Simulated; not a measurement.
**Charge state +3 of Nb_Li in LiNbF6 (R-3)**

Wanted: the geometry of Nb_Li at charge +3 in LiNbF6 (R-3), and the states that it brings. We take a cell of 64 host atoms with 1 Li taken out and 1 Nb put in.

Calculated with an electronic-structure code; plane-wave PAW DFT, PBEsol; relaxation and single points of a defect supercell at fixed charge in a uniform background.

## Step 1: Set-up

The cell holds 64 atoms: 7 Li, 9 Nb and 48 F. Its edges and angles: a = 11.121 Å, b = 11.121 Å, c = 11.121 Å, α = 60.0°, β = 60.0°, γ = 60.0°. It derives from LiNbF6 (space group R-3). Nearest the centre at fractional (0.250, 0.250, 0.750): Nb9 at 0.00 Å, F11 at 2.03 Å, F15 at 2.03 Å, F12 at 2.03 Å, F13 at 2.03 Å, F14 at 2.03 Å, F16 at 2.03 Å, Nb58 at 3.93 Å. The cell carries charge +3.

The host's dielectric constants go in as inputs: 2.11 for the electrons alone, 6.37 with the ions, from a response run on this crystal (DFPT, PBEsol) at that run's own cell.

The cell's shortest repeat is 11.1 Å.

The total moment is held at 1 μB.

## Step 2: Geometry, PBEsol

Random displacements of about 0.05 Å break the site symmetry at the start, so that the relaxation can reach a distorted minimum if there is one. Forces are taken at one point at (¼, ¼, ¼). The cell holds 3 electrons fewer than the neutral one, with a uniform background that keeps it neutral on the whole. The electron count is odd, so at least one spin is unpaired; this run locks the moment at 1 μB.

qp3_M1.relax/input.yaml reads:

```yaml
crystal:
  lattice:
    - [5.55828316, 3.20907631, 9.08242326]
    - [-5.55828316, 3.20907631, 9.08242326]
    - [0.0, -6.41815253, 9.08242329]
  atoms:
    - { symbol: Li, position: [0.25, 0.25, 0.25] }
    - { symbol: Nb, position: [0.0, 0.0, 0.0] }
    - { symbol: F, position: [0.12096965, 0.38015616, 0.3779707] }
    - { symbol: F, position: [0.38015616, 0.3779707, 0.12096965] }
    - { symbol: F, position: [0.3779707, 0.12096965, 0.38015616] }
    - { symbol: F, position: [0.37903035, 0.11984384, 0.1220293] }
    - { symbol: F, position: [0.11984384, 0.1220293, 0.37903035] }
    - { symbol: F, position: [0.1220293, 0.37903035, 0.11984384] }
    - { symbol: Nb, position: [0.25, 0.25, 0.75] }
    - { symbol: Nb, position: [0.0, 0.0, 0.5] }
    - { symbol: F, position: [0.12096965, 0.38015616, 0.8779707] }
    - { symbol: F, position: [0.38015616, 0.3779707, 0.62096965] }
    - { symbol: F, position: [0.3779707, 0.12096965, 0.88015616] }
    - { symbol: F, position: [0.37903035, 0.11984384, 0.6220293] }
    - { symbol: F, position: [0.11984384, 0.1220293, 0.87903035] }
    - { symbol: F, position: [0.1220293, 0.37903035, 0.61984384] }
    - { symbol: Li, position: [0.25, 0.75, 0.25] }
    - { symbol: Nb, position: [0.0, 0.5, 0.0] }
    - { symbol: F, position: [0.12096965, 0.88015616, 0.3779707] }
    - { symbol: F, position: [0.38015616, 0.8779707, 0.12096965] }
    - { symbol: F, position: [0.3779707, 0.62096965, 0.38015616] }
    - { symbol: F, position: [0.37903035, 0.61984384, 0.1220293] }
    - { symbol: F, position: [0.11984384, 0.6220293, 0.37903035] }
    - { symbol: F, position: [0.1220293, 0.87903035, 0.11984384] }
    - { symbol: Li, position: [0.25, 0.75, 0.75] }
    - { symbol: Nb, position: [0.0, 0.5, 0.5] }
    - { symbol: F, position: [0.12096965, 0.88015616, 0.8779707] }
    - { symbol: F, position: [0.38015616, 0.8779707, 0.62096965] }
    - { symbol: F, position: [0.3779707, 0.62096965, 0.88015616] }
    - { symbol: F, position: [0.37903035, 0.61984384, 0.6220293] }
    - { symbol: F, position: [0.11984384, 0.6220293, 0.87903035] }
    - { symbol: F, position: [0.1220293, 0.87903035, 0.61984384] }
    - { symbol: Li, position: [0.75, 0.25, 0.25] }
    - { symbol: Nb, position: [0.5, 0.0, 0.0] }
    - { symbol: F, position: [0.62096965, 0.38015616, 0.3779707] }
    - { symbol: F, position: [0.88015616, 0.3779707, 0.12096965] }
    - { symbol: F, position: [0.8779707, 0.12096965, 0.38015616] }
    - { symbol: F, position: [0.87903035, 0.11984384, 0.1220293] }
    - { symbol: F, position: [0.61984384, 0.1220293, 0.37903035] }
    - { symbol: F, position: [0.6220293, 0.37903035, 0.11984384] }
    - { symbol: Li, position: [0.75, 0.25, 0.75] }
    - { symbol: Nb, position: [0.5, 0.0, 0.5] }
    - { symbol: F, position: [0.62096965, 0.38015616, 0.8779707] }
    - { symbol: F, position: [0.88015616, 0.3779707, 0.62096965] }
    - { symbol: F, position: [0.8779707, 0.12096965, 0.88015616] }
    - { symbol: F, position: [0.87903035, 0.11984384, 0.6220293] }
    - { symbol: F, position: [0.61984384, 0.1220293, 0.87903035] }
    - { symbol: F, position: [0.6220293, 0.37903035, 0.61984384] }
    - { symbol: Li, position: [0.75, 0.75, 0.25] }
    - { symbol: Nb, position: [0.5, 0.5, 0.0] }
    - { symbol: F, position: [0.62096965, 0.88015616, 0.3779707] }
    - { symbol: F, position: [0.88015616, 0.8779707, 0.12096965] }
    - { symbol: F, position: [0.8779707, 0.62096965, 0.38015616] }
    - { symbol: F, position: [0.87903035, 0.61984384, 0.1220293] }
    - { symbol: F, position: [0.61984384, 0.6220293, 0.37903035] }
    - { symbol: F, position: [0.6220293, 0.87903035, 0.11984384] }
    - { symbol: Li, position: [0.75, 0.75, 0.75] }
    - { symbol: Nb, position: [0.5, 0.5, 0.5] }
    - { symbol: F, position: [0.62096965, 0.88015616, 0.8779707] }
    - { symbol: F, position: [0.88015616, 0.8779707, 0.62096965] }
    - { symbol: F, position: [0.8779707, 0.62096965, 0.88015616] }
    - { symbol: F, position: [0.87903035, 0.61984384, 0.6220293] }
    - { symbol: F, position: [0.61984384, 0.6220293, 0.87903035] }
    - { symbol: F, position: [0.6220293, 0.87903035, 0.61984384] }
  host:
    repeats: [2, 2, 2]
    atoms:
      - { symbol: Li, position: [0.5, 0.5, 0.5] }
      - { symbol: Nb, position: [0.0, 0.0, 0.0] }
      # ... 6 more atoms of the perfect host
total_charge: 3
basis:
  ecutwfc: 420
  xc_grid: 2
hamiltonian:
  xc: pbesol
kpoints:
  mp_grid: { grid: [1, 1, 1], shift: [0.25, 0.25, 0.25] }
magnetization:
  spin_polarized: true
  initial_magnetization: 1
  spin_locking: { lock_magnetization: hard }
scf:
  occupations: { method: fixed }
  max_iter: 100
output:
  forces: true
  charged_corrections:
    epsilon: 2.11
    static_epsilon: 6.37
    defect_position: [0.25, 0.25, 0.75]
relax:
  f_tol: 0.02
  max_steps: 80
  random_displacement: { amplitude: 0.05, seed: 7016 }
checkpoint:
  write: "../qp3_M1.relax.run"
  compress: false
  write_wavefunctions: true
  write_every: 100000
```

On the command line:

```console
> dft run input.yaml --threads 4 --pin off --max-ram 7536MiB --backend cpu --events-out ev --progress --plain --runs-dir out
```

Numbers of over 12 decimals in the logs are rounded to 6 here.

The program printed:

```text
[... repeated set-up lines and file paths are left out, and long positions are rounded to six places ...]
Engine: dft, aarch64-unknown-linux-gnu
Pseudopotentials: kind: paw
Pseudopotential: Li, paw, valence charge 3, recommended cutoff 420 eV (normal), Li.paw
Pseudopotential: Nb, paw, valence charge 13, recommended cutoff 420 eV (normal), Nb.paw
Pseudopotential: F, paw, valence charge 7, recommended cutoff 420 eV (normal), F.paw
Functional definition: PBEsol
  exchange = pbesol_x
  correlation = pbesol_c
Crystal: 64 atoms, lattice volume = 972.017 Å³
Basis set: ecut = 420 eV, 18907 PW (Γ), exchange–correlation on 150×150×150 points (8 copies of the dense FFT grid, shifted against one another)
Bands: 300, of which v1, the nominal top of the filled ones, is band 236 counted from 1 (235 counted from 0)
Symmetry: 1 space group operations
k-points: 1
Non-local potential: Li, projectors of the file, l = 0: 3, l = 1: 2, l = 2: 1
Non-local potential: Nb, projectors of the file, l = 0: 3, l = 1: 2, l = 2: 2, l = 3: 1
Non-local potential: F, projectors of the file, l = 0: 2, l = 1: 2, l = 2: 1
PAW form: soft (Blöchl's): semilocal exchange-correlation on the pseudo side does not see the compensation charge
PAW frozen core: Nb, regenerated for the run's functional, and the local potential with it (the file was generated under x = pbe(κ = 0.804, μ = 0.219515), c = pbe(β = 0.066725))
PAW frozen core: F, regenerated for the run's functional, and the local potential with it (the file was generated under x = pbe(κ = 0.804, μ = 0.219515), c = pbe(β = 0.066725))
PAW one-centre angular grid: Li, 110 points (default); XC on 64 Gauss nodes
PAW one-centre angular grid: Nb, 590 points (default); XC on 64 Gauss nodes
PAW one-centre angular grid: F, 110 points (default); XC on 64 Gauss nodes
Initial density: superposition of atomic densities (chi_scale 0.1, normalization cell, long waves kept (reshape's long-wave potential 0.61 eV rms))
Starting moments: Σ|m| = 1 μB on 64 of 64 sites
Initial wavefunctions: pseudopotential atomic-orbital guess
Functional: x = pbesol(κ = 0.804, μ = 0.123457), c = pbesol(β = 0.046)
SCF iter   1: F=—  HF=-80378.317616 eV  |F-HF|=—  |Δ(HF+E_count)|=         —  Δρ=2.95e-2 (↑2.95e-2 ↓2.72e-2)  dr2=3.08e1  dr2_m=3.66e-1  M=1.000 μB ∫|m|=1.085 μB  β_m=0.30  ethr=3.10e-3  ⟨swp⟩=5.0  Hψ=1810  notcnv=0  defer=112
preconditioner: auto → Resta (q_TF=auto, 2.418 Å⁻¹)  ε∞=3.8  [insulator: Δε(μ)=0.076 eV  Ē_g=13.914 eV  n_scr=258 (ndim 8)  ℏωp=23.4 eV  f_vac=0.206  ε∞_Penn≈3.8]
spin=Collinear: Resta preconditioning applied to the charge; magnetization (m = ρ↑ − ρ↓) channel mixes plain (no charge-response kernel on spin).
SCF iter   2: F=—  HF=-80373.769807 eV  |F-HF|=—  |Δ(HF+E_count)|=    4.55e0  Δρ=1.81e-2 (↑1.81e-2 ↓1.72e-2)  dr2=9.76e0  dr2_m=2.00e-1  M=1.000 μB ∫|m|=1.074 μB  β_m=0.45  ethr=3.10e-3  ⟨swp⟩=2.0  Hψ=636  notcnv=0  defer=124
SCF iter   3: F=—  HF=-80372.245393 eV  |F-HF|=—  |Δ(HF+E_count)|=    1.52e0  Δρ=8.69e-3 (↑8.69e-3 ↓8.11e-3)  dr2=2.36e0  dr2_m=3.50e-2  M=1.000 μB ∫|m|=1.079 μB  β_m=0.51  ethr=2.07e-3  ⟨swp⟩=2.0  Hψ=957  notcnv=0  defer=124
SCF iter   4: F=—  HF=-80372.014725 eV  |F-HF|=—  |Δ(HF+E_count)|=   2.31e-1  Δρ=2.50e-3 (↑2.50e-3 ↓2.34e-3)  dr2=3.72e-1  dr2_m=1.61e-3  M=1.000 μB ∫|m|=1.090 μB  β_m=0.67  ethr=5.02e-4  ⟨swp⟩=2.0  Hψ=1105  notcnv=0  defer=125
SCF iter   5: F=—  HF=-80372.105086 eV  |F-HF|=—  |Δ(HF+E_count)|=   9.04e-2  Δρ=1.72e-3 (↑1.72e-3 ↓1.65e-3)  dr2=1.15e-1  dr2_m=9.02e-4  M=1.000 μB ∫|m|=1.096 μB  β_m=0.63  ethr=7.90e-5  ⟨swp⟩=2.0  Hψ=828  notcnv=0  defer=125
SCF iter   6: F=—  HF=-80372.127249 eV  |F-HF|=—  |Δ(HF+E_count)|=   2.22e-2  Δρ=7.58e-4 (↑7.58e-4 ↓6.04e-4)  dr2=1.70e-2  dr2_m=6.05e-4  M=1.000 μB ∫|m|=1.100 μB  β_m=0.76  ethr=2.44e-5  ⟨swp⟩=2.0  Hψ=1023  notcnv=0  defer=125
SCF iter   7: F=—  HF=-80372.154961 eV  |F-HF|=—  |Δ(HF+E_count)|=   2.77e-2  Δρ=4.26e-4 (↑4.26e-4 ↓2.90e-4)  dr2=3.80e-3  dr2_m=2.65e-4  M=1.000 μB ∫|m|=1.097 μB  β_m=0.82  ethr=3.60e-6  ⟨swp⟩=2.5  Hψ=956  notcnv=0  defer=125
SCF iter   8: F=—  HF=-80372.158463 eV  |F-HF|=—  |Δ(HF+E_count)|=   3.50e-3  Δρ=2.80e-4 (↑2.80e-4 ↓1.93e-4)  dr2=1.37e-3  dr2_m=9.85e-5  M=1.000 μB ∫|m|=1.094 μB  β_m=0.80  ethr=8.07e-7  ⟨swp⟩=2.0  Hψ=1014  notcnv=0  defer=125
SCF iter   9: F=—  HF=-80372.158522 eV  |F-HF|=—  |Δ(HF+E_count)|=   5.92e-5  Δρ=1.11e-4 (↑1.11e-4 ↓5.58e-5)  dr2=1.68e-4  dr2_m=2.27e-5  M=1.000 μB ∫|m|=1.092 μB  β_m=0.90  ethr=2.90e-7  ⟨swp⟩=2.0  Hψ=1015  notcnv=0  defer=125
SCF iter  10: F=—  HF=-80372.158556 eV  |F-HF|=—  |Δ(HF+E_count)|=   3.41e-5  Δρ=8.74e-5 (↑8.74e-5 ↓5.28e-5)  dr2=1.13e-4  dr2_m=1.11e-5  M=1.000 μB ∫|m|=1.092 μB  β_m=0.79  ethr=3.57e-8  ⟨swp⟩=2.5  Hψ=951  notcnv=0  defer=125
SCF iter  11: F=—  HF=-80372.158543 eV  |F-HF|=—  |Δ(HF+E_count)|=   1.34e-5  Δρ=3.18e-5 (↑3.18e-5 ↓2.71e-5)  dr2=2.19e-5  dr2_m=6.90e-7  M=1.000 μB ∫|m|=1.092 μB  β_m=0.71  ethr=2.40e-8  ⟨swp⟩=2.0  Hψ=950  notcnv=0  defer=125
SCF iter  12: F=—  HF=-80372.158539 eV  |F-HF|=—  |Δ(HF+E_count)|=   3.52e-6  Δρ=1.27e-5 (↑1.27e-5 ↓6.13e-6)  dr2=1.81e-6  dr2_m=3.20e-7  M=1.000 μB ∫|m|=1.092 μB  β_m=0.80  ethr=2.12e-9  ⟨swp⟩=3.0  Hψ=1550  notcnv=0
SCF iter  13: F=—  HF=-80372.158540 eV  |F-HF|=—  |Δ(HF+E_count)|=   9.79e-7  Δρ=1.08e-5 (↑1.08e-5 ↓3.97e-6)  dr2=9.56e-7  dr2_m=2.41e-7  M=1.000 μB ∫|m|=1.092 μB  β_m=0.90  ethr=3.85e-10  ⟨swp⟩=3.0  Hψ=1401  notcnv=0
SCF iter  14: F=—  HF=-80372.158541 eV  |F-HF|=—  |Δ(HF+E_count)|=   5.45e-7  Δρ=1.02e-5 (↑1.02e-5 ↓5.55e-6)  dr2=1.15e-6  dr2_m=1.71e-7  M=1.000 μB ∫|m|=1.092 μB  β_m=0.92  ethr=2.03e-10  ⟨swp⟩=3.0  Hψ=1421  notcnv=0
SCF iter  15: F=-80372.158541 eV  HF=-80372.158541 eV  |F-HF|=1.45e-7  |Δ(HF+E_count)|=   5.01e-9  Δρ=6.80e-6 (↑6.80e-6 ↓2.91e-6)  dr2=4.04e-7  dr2_m=8.88e-8  M=1.000 μB ∫|m|=1.092 μB  ethr=2.03e-10  ⟨swp⟩=3.0  Hψ=1451  notcnv=0
SCF 1 converged in 15 iterations: F = -80372.158541 eV  dr2 = 4.04e-7
  greatest PAW one-centre occupation: 1.000 electrons in one spin orbital (limit 2), on the Li atom at site 40 (counted from 0), in its partial waves of l = 0
relax step   1: F+E_penalty+E_count = -80372.15854076 eV  Δ(F+E_penalty+E_count) = +0.000e0 eV  max|allowed force component| = 7.032e0 eV/Å  Δτ_max = 0.0000 Å  (15 SCF iters, dr2 threshold 1.00e-5 eV, accepted)
[... the SCF cycles and remarks between the steps are left out from here to the last step ...]
relax step   2: F+E_penalty+E_count = -80376.01871378 eV  Δ(F+E_penalty+E_count) = -3.860e0 eV  max|allowed force component| = 2.067e0 eV/Å  Δτ_max = 0.1190 Å  (9 SCF iters, dr2 threshold 1.00e-4 eV, accepted)
[...]
relax step  21: F+E_penalty+E_count = -80376.79990190 eV  Δ(F+E_penalty+E_count) = -1.189e-3 eV  max|allowed force component| = 3.364e-2 eV/Å  Δτ_max = 0.0611 Å  (8 SCF iters, dr2 threshold 9.61e-7 eV, accepted)
relax step  22: F+E_penalty+E_count = -80376.80083903 eV  Δ(F+E_penalty+E_count) = -9.371e-4 eV  max|allowed force component| = 4.671e-2 eV/Å  Δτ_max = 0.0372 Å  (8 SCF iters, dr2 threshold 1.13e-6 eV, accepted)
relax step  23: F+E_penalty+E_count = -80376.80188282 eV  Δ(F+E_penalty+E_count) = -1.044e-3 eV  max|allowed force component| = 2.573e-2 eV/Å  Δτ_max = 0.0243 Å  (8 SCF iters, dr2 threshold 2.18e-6 eV, accepted)
relax step  24: F+E_penalty+E_count = -80376.80224362 eV  Δ(F+E_penalty+E_count) = -3.608e-4 eV  max|allowed force component| = 2.253e-2 eV/Å  Δτ_max = 0.0121 Å  (8 SCF iters, accepted)
SCF iter   1: F=—  HF=-80376.800924 eV  |F-HF|=—  |Δ(HF+E_count)|=         —  Δρ=1.44e-4 (↑1.44e-4 ↓1.40e-4)  dr2=2.99e-4  dr2_m=2.75e-6  M=1.000 μB ∫|m|=1.092 μB  β_m=0.30  ethr=8.12e-7  ⟨swp⟩=4.0  Hψ=1212  notcnv=0  defer=125
SCF iter   2: F=—  HF=-80376.800925 eV  |F-HF|=—  |Δ(HF+E_count)|=   5.88e-7  Δρ=9.89e-5 (↑9.89e-5 ↓9.54e-5)  dr2=1.24e-4  dr2_m=1.70e-6  M=1.000 μB ∫|m|=1.092 μB  β_m=0.55  ethr=6.35e-8  ⟨swp⟩=1.0  Hψ=630  notcnv=0  defer=125
SCF iter   3: F=—  HF=-80376.800929 eV  |F-HF|=—  |Δ(HF+E_count)|=   4.22e-6  Δρ=2.99e-5 (↑2.99e-5 ↓2.73e-5)  dr2=1.67e-5  dr2_m=3.90e-7  M=1.000 μB ∫|m|=1.092 μB  β_m=0.54  ethr=2.63e-8  ⟨swp⟩=2.0  Hψ=802  notcnv=0  defer=120
SCF iter   4: F=—  HF=-80376.802446 eV  |F-HF|=—  |Δ(HF+E_count)|=   1.52e-3  Δρ=1.04e-5 (↑1.04e-5 ↓6.09e-6)  dr2=1.56e-6  dr2_m=1.81e-7  M=1.000 μB ∫|m|=1.092 μB  β_m=0.74  ethr=3.54e-9  ⟨swp⟩=2.0  Hψ=838  notcnv=0  defer=120
SCF iter   5: F=—  HF=-80376.802447 eV  |F-HF|=—  |Δ(HF+E_count)|=   3.80e-7  Δρ=4.86e-6 (↑4.86e-6 ↓2.19e-6)  dr2=2.26e-7  dr2_m=4.78e-8  M=1.000 μB ∫|m|=1.092 μB  β_m=0.87  ethr=3.31e-10  ⟨swp⟩=2.0  Hψ=919  notcnv=0  defer=120
SCF iter   6: F=—  HF=-80376.802447 eV  |F-HF|=—  |Δ(HF+E_count)|=   9.32e-8  Δρ=3.41e-6 (↑3.41e-6 ↓2.61e-6)  dr2=2.06e-7  dr2_m=1.21e-8  M=1.000 μB ∫|m|=1.092 μB  β_m=0.80  ethr=2.12e-11  ⟨swp⟩=4.0  Hψ=1555  notcnv=0
iter 7 did not close the SCF: its close was put off for a magnetic moment that had not settled (scf_convergence_deferred on its scf_iter line)
SCF iter   7: F=-80376.802447 eV  HF=-80376.802447 eV  |F-HF|=9.58e-9  |Δ(HF+E_count)|=   2.58e-8  Δρ=1.15e-6 (↑1.15e-6 ↓7.37e-7)  dr2=1.85e-8  dr2_m=1.94e-9  M=1.000 μB ∫|m|=1.092 μB  β_m=0.80  ethr=2.12e-11  ⟨swp⟩=2.0  Hψ=1636  notcnv=0
SCF iter   8: F=-80376.802447 eV  HF=-80376.802447 eV  |F-HF|=4.37e-10  |Δ(HF+E_count)|=  4.22e-10  Δρ=3.18e-7 (↑3.18e-7 ↓2.48e-7)  dr2=2.09e-9  dr2_m=9.91e-11  M=1.000 μB ∫|m|=1.092 μB  ethr=3.93e-12  ⟨swp⟩=1.0  Hψ=1552  notcnv=0
SCF 25 converged in 8 iterations: F = -80376.802447 eV  dr2 = 2.09e-9
relax step  25: F+E_penalty+E_count = -80376.80244669 eV  Δ(F+E_penalty+E_count) = -2.031e-4 eV  max|allowed force component| = 1.836e-2 eV/Å  Δτ_max = 0.0056 Å  (8 SCF iters, accepted)
NSCF: frozen V_eff on 1 k-points
the band table was solved once a step of the walk had ended and its energy, with any forces and stress, was formed, with the checks that follow a solve (2482 applications of the Hamiltonian). They found nothing against the state; [...]
SCF converged after 8 iterations
Stability checked in part: among states of this total moment the steps that led to this state did not find it unstable. No probe was made; neither looks for a lower state of another moment (fixed_total_moment; see scf.lower_state_search)
Magnetization: 1.0000 μB (236.0000 up, 235.0000 down)
Absolute magnetization: 1.0951 μB (∫|ρ↑−ρ↓|, with the PAW one-centre terms)
Spin contamination: 0.0018 ħ² per cell (⟨S²⟩ above its minimum at these occupations)
Per-site moments (μB) at R_I (Å): [(-9.039581487499106e-7, 0.833561), (0.00974947, 0.769088), (-0.000434332, 0.776612), [... 61 left out ...]
Free energy (F): -80376.802447 eV
Harris-Foulkes:  -80376.802447 eV  (|F-HF|=4.37e-10)
Internal energy: -80376.802447 eV  (E = F + TS)
E sigma→0 (E₀):  -80376.802447 eV
Fermi energy:    3.300201 (↑ 3.300201, ↓ -0.214197) eV
--- Per-component energies (eV) ---
  E_band       = -5865.958474
  E_kinetic    = 13507.853530
  E_local      = -49735.524897  (includes V_loc(G=0)·N_el)
  E_nonlocal   = 4335.390272
  E_hartree    = 18509.958860
  E_xc         = -5368.896528
  E_vxc        = -6807.972204  (∫ρ·V_xc dr)
  E_paw        = -36564.747897  (= ΣΔE_a)
  E_vpaw       = -4185.721715  (= ΣTr[D̂ρ^β])
  E_aug_tail   = 0.097979  (compensation charges beyond the density's cutoff)
  E_ewald      = -25064.669393
  E_core_change = 3.735627  (= ΣΔE_core)
  E_smearing   = -0.000000  (= −TS)
  E_closure    = -0.000000  (closes the sum)
  E_deformation_potential = 29.969765  (in the stress; not in F)
  Σ components = -80376.802447   (vs F -80376.802447, Δ=0.00e0)
--- Forces (eV/Å), atoms counted from 1 ---
  atom   1  Li    -0.00043050     0.00020144     0.00007315
  atom   2  Nb     0.00017614     0.00112926    -0.00269709
  [... 6 atoms left out ...]
  atom   9  Nb     0.00494173     0.00533490    -0.00350950
  [... 1 atom left out ...]
  atom  11  F      0.00127267     0.00035754    -0.00013411
  atom  12  F     -0.00084745    -0.00148620    -0.00213189
  atom  13  F     -0.00015593    -0.00028435     0.00072223
  atom  14  F     -0.00366524    -0.00314327     0.00170189
  atom  15  F      0.00038607     0.00005286     0.00262330
  atom  16  F     -0.00043662    -0.00144748    -0.00099757
  [... 1 atom left out ...]
  atom  18  Nb     0.00189925     0.00422345    -0.00533925
  [... 15 atoms left out ...]
  atom  34  Nb    -0.00409434     0.01055331    -0.00411319
  [... 23 atoms left out ...]
  atom  58  Nb     0.00270161    -0.00599823    -0.00696997
  [... 6 atoms left out ...]
  max |Σ_I F_I| component: 2.87e-6 eV/Å
--- Charged-cell corrections in eV (Makov–Payne, q = +3.000 e, ε = 6.370) ---
  F (periodic)     = -80376.802447  (uncorrected; the corrections below are reported, never added to it)
  E_corr1          = +2.966014  (monopole, q²α_M/2εL)
  F Makov-Payne    = -80373.836432  (F + E_corr1; no measured alignment; for a localised charge, not one spread in a band: unchecked)
  no potential alignment in this run, which stands beside a crystal: run the host's input off dft write-host-input, and read the two finished runs by dft place-levels (neither reads a slab, a wire or a sheet, whose cell leaves a vacuum)
--- Band table (eV) ---
  k-point 0 ↑: bands = ["-54.6578", "-54.6562", "-54.5601", "-54.3917", [... 292 left out ...] "11.7511", "11.7644", "11.9612", "12.6584"]
  k-point 0 ↓: bands = ["-54.6578", "-54.6561", "-54.3783", "-54.3775", [... 292 left out ...] "11.7707", "11.7768", "11.9728", "12.6721"]
--- Relaxed structure (25 steps of the walk, 21 accepted, 0 SCFs on fresh bases) ---
  F+E_penalty+E_count = -80376.80244669 eV   max|allowed force component| = 1.836e-2 eV/Å
  atoms:
    - { symbol: Li, position: [0.249666, 0.250164, 0.249856] }
    - { symbol: Nb, position: [-0.012004, -0.004894, 0.008615] }
    [... 6 atoms left out ...]
    - { symbol: Nb, position: [0.249650, 0.250200, 0.749841] }
    [... 1 atom left out ...]
    - { symbol: F, position: [0.103245, 0.369234, 0.872915] }
    - { symbol: F, position: [0.352132, 0.399695, 0.625126] }
    - { symbol: F, position: [0.372874, 0.147335, 0.878580] }
    - { symbol: F, position: [0.396064, 0.131169, 0.626638] }
    - { symbol: F, position: [0.147305, 0.100588, 0.874354] }
    - { symbol: F, position: [0.126563, 0.352950, 0.620957] }
    [... 1 atom left out ...]
    - { symbol: Nb, position: [-0.005210, 0.510584, 0.009989] }
    [... 15 atoms left out ...]
    - { symbol: Nb, position: [0.508663, -0.011346, 0.007740] }
    [... 23 atoms left out ...]
    - { symbol: Nb, position: [0.511370, 0.505309, 0.490891] }
    [... 6 atoms left out ...]
```

Run time: 13 min. Hardware: 4 threads of Arm Neoverse V1, shared host; peak memory 3.2 GiB; 53 min of CPU time.

[end of part 1 of 2]

[Logs are printed without paths, hosts, clocks, repeated set-up lines and the standing remarks that a program may print on its own settings, such as how far it seeks lower states.]

[Hosts, paths, dates, database ids (printed as entryN), source tags and the programs' standing remarks are cut or masked in the printed files.]

[A defect's name tells the site on which it was built; relaxed atoms can leave that site.]

[For some hosts the program warned that the k-mesh of the response run may be too coarse for force constants and the static dielectric constant; such warnings are not shown here.]
